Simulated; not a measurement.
## ZrSe2 (P-3m1): least direct gap against volume

The cell of ZrSe2 (P-3m1) is scaled evenly and the response computed anew at each volume, on one mesh. The atoms keep their fractional positions.

Symmetry: P-3m1, No. 164, trigonal system. The conventional cell has a = 3.798 Å, b = 3.798 Å, c = 6.192 Å, α = 90.00°, β = 90.00°, γ = 120.00°. Around Zr on site a lie 6 Se at 2.68 Å. Se on site d is surrounded by 3 Zr at 2.68 Å.

Method: LDA, independent particles, k-mesh 9×9×4 with interpolation inside its cells, Gaussian parameter 0.1 eV.

Launch of the response step: `dft run input.yaml --threads 4 --pin off --max-ram 8192MiB --backend cpu --events-out ev --progress --plain --runs-dir out`. The series took 16.7 min in all, on 4 threads of AMD EPYC (Zen 3), on a shared host.

| V/V₀ | V (Å³, primitive cell) | least direct gap (eV) |
| --- | --- | --- |
| 0.94 | 72.71 | 0.9664 |
| 0.96 | 74.26 | 0.9709 |
| 0.98 | 75.80 | 0.9742 |
| 1.00 | 77.35 | 0.9764 |
| 1.02 | 78.90 | 0.9776 |
| 1.04 | 80.45 | ? |
| 1.06 | 81.99 | 0.9773 |

For small changes the quantity should be close to linear in ln V.

Working, on the rows shown:

| x = ln(V/V₀) | y = least direct gap |
| --- | --- |
| -0.0618754 | 0.9664 |
| -0.040822 | 0.9709 |
| -0.0202027 | 0.9742 |
| 0 | 0.9764 |
| 0.0198026 | 0.9776 |
| 0.0582689 | 0.9773 |

Means: x̄ = -0.0074714, ȳ = 0.9738. Σ(x − x̄)(y − ȳ) = 0.0008474, Σ(x − x̄)² = 0.009356. Slope = 0.0008474 / 0.009356 = 0.09057; intercept = ȳ − slope · x̄ = 0.97448. The line misses the rows shown by up to 0.0025 eV, in a bent pattern, so a parabola y = c₀ + c₁x + c₂x² is fitted. The sums Σx = -0.04482857, Σx² = 0.0096905599, Σx³ = -0.00010756307, Σx⁴ = 2.9283113e-05, Σy = 5.8428, Σxy = -0.04280669 and Σx²y = 0.00941704 in the three normal equations give c₀ = 0.97641, c₁ = 0.086, c₂ = -1.218; the parabola misses the rows by at most 3.5e-05 eV.

**Question.** Predict the last column of the withheld row from the fit.

**Answer.** At x = 0.039221 the parabola gives y = 0.97791 eV. The run gave 0.9778 eV, so the interpolation is off by 0.00011 eV, 1.0 % of the range in the table.

Between the rows on either side of x = 0 the slope is (0.9776 − 0.9742) / (0.019803 − (-0.020203)) = 0.08499. That is a volume deformation potential of 0.1 eV: the least direct gap on this mesh narrows by 1 meV for each per cent of compression. The cell comes from an older database entry, whose edges can be off by a per cent or so. LDA gaps are as a rule too small. Spin-orbit coupling is left out.
